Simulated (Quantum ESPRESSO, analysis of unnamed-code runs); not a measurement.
**A hop of O in In2O3 (R-3c), charge 0 (Quantum ESPRESSO)**

The cell holds 79 atoms: 32 In and 47 O. Its edges and angles: a = 11.552 Å, b = 11.552 Å, c = 11.552 Å, α = 56.8°, β = 56.8°, γ = 56.8°. It derives from In2O3 (space group R-3c). Nearest the centre at fractional (0.375, 0.449, 0.801): O37 at 1.31 Å, In11 at 1.86 Å, In12 at 1.87 Å, O6 at 2.36 Å, O38 at 2.60 Å, O19 at 2.61 Å, In73 at 2.63 Å, In33 at 2.78 Å.

```yaml
method: Quantum ESPRESSO plane-wave DFT, PBEsol, GBRV 1.5 PBEsol potentials; relaxation of all atoms of a defect supercell (and 1 further level or step)
program: Quantum ESPRESSO 7.5
settings_of_one_run: cutoff 489.805 eV, 353 bands, potential files In: in_pbesol_v1.4.uspp.F.UPF, O: o_pbesol_v1.2.uspp.F.UPF, valence In: 13.0, O: 6.0 e, potential kinds In: us, O: us, k points zone centre
cost: 3 runs, 1.9 h in all on 4 MPI ranks of Arm Neoverse V1, shared host (the runs of this entry)
notes: Keep in mind: sampling at the zone centre alone can move energies of charged and open-shell states by tenths of an eV or more in cells of this size; spin–orbit coupling, which can matter with heavy atoms, is left out. The cutoff of 36 Ry is under the 40 Ry advised for these potentials.
barrier_forward: 0.64 eV
barrier_backward: 0.64 eV
end_less_start: 0.00 eV
hop_length: 2.63 Å
band_iterations_as_the_log_counts_them: 10
```

The top of the band lies 0.64 eV above the start and 0.64 eV above the end, which are alike in energy and neighbours. With an assumed prefactor of 1e13 per second it gives one hop a second along this one path at about 250 K; whether such hops link up through the crystal wasn't checked.

[Logs are printed without paths, hosts, clocks, repeated set-up lines and the standing remarks that a program may print on its own settings, such as how far it seeks lower states.]

[Hosts, paths, dates, database ids (printed as entryN), source tags and the programs' standing remarks are cut or masked in the printed files.]
